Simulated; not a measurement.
# V_Be-P_C (+1) in a 81-atom cell of Be2C (Fm-3m), part 2 of 2

One charge state (+1) of a complex in Be2C (Fm-3m), run in a cell of 81 host atoms with 1 site emptied and P put on another atom's site.

Plane-wave PAW DFT, PBE; relaxation and single points of a defect supercell at fixed charge in a uniform background.

So far: The structure; Relaxation, PBE.

## (3) Levels and charges at this geometry

Level of this step: plane-wave PAW DFT, PBE; single point of a charged defect supercell on the structure relaxed with PBE.

The relaxed structure is kept and the sampling changed to a 2×2×2 shifted mesh. This run also reports how far each state near the gap is spread.

The sampling is now a 2×2×2 shifted mesh.

Contents of qp1.point/input.yaml:

```yaml
crystal:
  checkpoint: "../qp1.relax_smeared.run"
  host: checkpoint
total_charge: 1
basis:
  ecutwfc: 420
  xc_grid: 2
hamiltonian:
  xc: pbe
kpoints:
  mp_grid: { grid: [2, 2, 2], shift: [0.5, 0.5, 0.5] }
scf:
  occupations: { method: fermi_dirac, width: 0.01 }
  max_iter: 60
output:
  forces: true
  eigenvalues: true
  charged_corrections:
    epsilon: 6.98
    static_epsilon: 14.93
    defect_position: [0.375, 0.541667, 0.375]
  eigenstates: { localisation: true }
  populations: true
checkpoint:
  read: "../qp1.relax_smeared.run"
  write: "../qp1.point.run"
  compress: false
  write_wavefunctions: false
  write_every: 100000
```

Launch:

```console
dft run input.yaml --threads 2 --pin off --max-ram 3768MiB --backend cpu --events-out ev --progress --plain --runs-dir out
```

Numbers of over 12 decimals in the logs are rounded to 6 here.

The log of the run:

```text
[...]
crystal.checkpoint: the structure is that of <dir>, a `relax` run, at its step 9: its result, under pbe at a charge of 1 e; 80 atoms read, 0 with a starting moment; crystal.structure_sha256 for this input is
[...]
Crystal: 80 atoms, lattice volume = 547.374 Å³
Basis set: ecut = 420 eV, 10777 PW (Γ), exchange–correlation on 128×128×128 points (8 copies of the dense FFT grid, shifted against one another)
Bands: 187, of which v1, the nominal top of the filled ones, is band 107 counted from 1 (106 counted from 0)
Symmetry: 1 space group operations
[...]
k-points: 4 of 8 (time reversal used)
[...]
Stability of the state it starts from, as read at its close in the unpolarized treatment: not read negative (Ritz values of 1 − χ₀K, real part plus size of imaginary part, from 1.1 to 1.9, by its mixing steps under no symmetry)
[...]
iter 1 solved again at ethr=2.75e-4 eV; its pass at ethr=3.10e-3 eV (dr2=5.89e-1 eV) is discarded
[...]
SCF iter   7: F=-12221.482312 eV  HF=-12221.482312 eV  |F-HF|=5.33e-10  |Δ(HF+E_count)|=   6.80e-8  Δρ=7.36e-7  dr2=3.23e-9  ethr=4.67e-11  ⟨swp⟩=12.8  Hψ=4229  notcnv=0
SCF 1 converged in 7 iterations: F = -12221.482312 eV  dr2 = 3.23e-9
[...]
SCF converged after 7 iterations
Free energy (F): -12221.482312 eV
[...]
Internal energy: -12221.479205 eV  (E = F + TS)
E sigma→0 (E₀):  -12221.480759 eV
Entropy (-TS):   -0.003107 eV (-0.039 meV/atom)
Fermi energy:    9.178492 eV
[...]
--- Forces (eV/Å), atoms counted from 1 ---
  atom   1  Be     0.12771557    -0.20171883    -0.20014027
  atom   2  Be    -0.11479776     0.02914651     0.01058176
  [... 7 atoms left out ...]
  atom  10  Be     0.17844643    -0.11195513    -0.07338342
  [... 2 atoms left out ...]
  atom  13  Be     0.31451974    -0.07400760    -0.07051722
  [... 9 atoms left out ...]
  atom  23  Be    -0.20775767     0.02768687    -0.00077775
  [... 13 atoms left out ...]
  atom  37  Be     0.19838881    -0.05484494     0.00245063
  [... 3 atoms left out ...]
  atom  41  C      0.20178099     0.38338496     0.30319345
  [... 2 atoms left out ...]
  atom  44  C     -0.39683440    -0.33294350     0.38186820
  [... 1 atom left out ...]
  atom  46  Be    -0.26513211     0.05910066     0.09387890
  [... 2 atoms left out ...]
  atom  49  Be    -0.20758572     0.09116482     0.09900728
  atom  50  P     -0.30016146     0.27635895    -0.25744220
  [... 17 atoms left out ...]
  atom  68  C      0.10839179    -0.14124610    -0.36117286
  [... 12 atoms left out ...]
  max |Σ_I F_I| component: 5.45e-6 eV/Å
--- Charged-cell corrections in eV (Makov–Payne, q = +1.000 e, ε = 6.980 of the electrons, 14.930 with the ions) ---
[...]
E_corr1          = +0.364204  (monopole, q²α_M/2εL)
  F Makov-Payne    = n/a  (the rows are of the electrons' constant alone; dft place-levels tells what screens the charge)
[...]
--- Band table (eV) ---
[...]
[... further k-points left out ...]
--- Löwdin populations: 80 sites ---
  site symbol       q [e]
     0     Be      0.5404
     1     Be      0.5487
  [... 7 atoms left out ...]
     9     Be      0.5486
  [... 2 atoms left out ...]
    12     Be      0.5485
  [... 9 atoms left out ...]
    22     Be      0.5472
  [... 13 atoms left out ...]
    36     Be      0.5480
  [... 3 atoms left out ...]
    40      C      6.2795
  [... 2 atoms left out ...]
    43      C      6.2656
  [... 1 atom left out ...]
    45     Be      0.5473
  [... 2 atoms left out ...]
    48     Be      0.5473
    49      P      6.6064
  [... 17 atoms left out ...]
    67      C      6.2225
  [... 12 atoms left out ...]
  spilling = 0.073945 (of n_electrons = 214.000000)
```

It took 65 s on 2 threads of Arm Neoverse V1, shared host; peak memory 1.4 GiB.

The column dr2 measures how far the density is from self-consistency, as an energy; F and HF (Harris–Foulkes) agree once it is small.

Under PBE at a 2×2×2 shifted mesh the largest force component on this structure is 0.47 eV/Å, so it isn't at rest in these settings.

From eigenstates.tsv, first k-point; energies on the run's zero. The participation number counts the atoms that a state is spread over, of 80; bands count from 0.

```csv
spin,band,energy (eV),occupation,participation,largest share on,share
both,100,8.234,2.00,46.0,C77,0.05
both,101,8.256,2.00,44.7,C41,0.05
both,102,8.299,2.00,39.5,C41,0.07
both,103,8.571,2.00,35.0,C44,0.09
both,104,8.686,2.00,36.9,C68,0.09
both,105,8.724,2.00,39.2,C41,0.08
both,106,9.401,0.00,42.3,C44,0.06
both,107,9.542,0.00,39.9,C68,0.07
both,108,11.899,0.00,77.2,Be4,0.02
both,109,11.913,0.00,77.1,C9,0.02
both,110,11.937,0.00,77.6,C3,0.02
```

Valence electrons by atom (Löwdin), nearest atoms first, with the excess over far atoms of the same element, which can also hold differences between inequivalent host sites (the log counts sites from 0):

```csv
atom,distance from the centre (Å),electrons,excess
P50,0.81,6.606,-
Be10,1.92,0.549,0.000
Be13,1.93,0.548,0.000
Be37,1.97,0.548,0.000
C68,2.46,6.222,-0.033
C41,2.48,6.279,0.024
Be46,2.48,0.547,-0.001
C44,2.49,6.266,0.010
```

From the caveats of place-levels on the PBE run of this state at a 2×2×2 shifted mesh, each cut to its opening words:

- charge +1: how wide its charge is, is not read beside other atoms or cores, and a band state would take no correction
- charge +1: a band-filling correction moves a carrier to the host's band edge, which changes its energy by -0.448 eV
- charge +1: the host's ions (past the first shell or, of a walk that freed a part, those that it held) aren't shown at rest: they stand up to 0.203 Å off their sites, 2.18 [...]
- charge +1: its sublattices stand up to 0.0135 Å off the host's, which by the two runs' forces adds about +0.05 eV to its energy against the host's, and moves the band [...]

## (4) Results

```json
{"charge": "+1", "total moment": "none, the run has no spin polarisation", "energy gained in the first finished relaxation of this state as set up": "4.63 eV, from the randomly displaced start", "largest displacement from the ideal sites": "0.21 Å", "atoms nearest to the centre": "P 0.81, Be 1.92, Be 1.93, Be 1.97, C 2.46, C 2.48, Be 2.48, C 2.49, Be 2.49, Be 2.51 Å", "states at the filling edge": "filled in part"}
```

What this shows: At charge +1 the cell relaxes by 4.63 eV from its start (a figure that depends in part on that start) in its first finished relaxation; after the last one (PBE) atoms stand up to 0.21 Å from the ideal sites. place-levels (PBE) holds charge +1 at 0 μB (lowest) and 2 μB (0.17 eV over the lowest), and puts (+1/0) at 0.00 eV (with band filling) above the valence top, with a gap of 1.17 eV. The energy fell by 4.626 eV from the randomly displaced start; against the sites as typed, Be37 ends farthest off, by 0.21 Å, once the mean shift is taken out. Under PBE at a 2×2×2 shifted mesh, some levels at the filling edge are filled in part, under a smearing of 0.01 eV. Under PBE at a 2×2×2 shifted mesh, the place-levels run that reads this state adds a band-filling term of -0.45 eV, which it does where it finds carriers beyond a band edge of the host. Fixed occupations did not converge here, and a width of 0.01 eV did. What this leaves open: PBE makes the gap too small and tends to spread out bound carriers; force components of up to 0.47 eV/Å remain in a run at the final settings.

[Logs are printed without paths, hosts, clocks, repeated set-up lines and the standing remarks that a program may print on its own settings, such as how far it seeks lower states.]

[Hosts, paths, dates, database ids (printed as entryN), source tags and the programs' standing remarks are cut or masked in the printed files.]

[A defect's name tells the site on which it was built; relaxed atoms can leave that site.]

[For some hosts the program warned that the k-mesh of the response run may be too coarse for force constants and the static dielectric constant; such warnings are not shown here.]
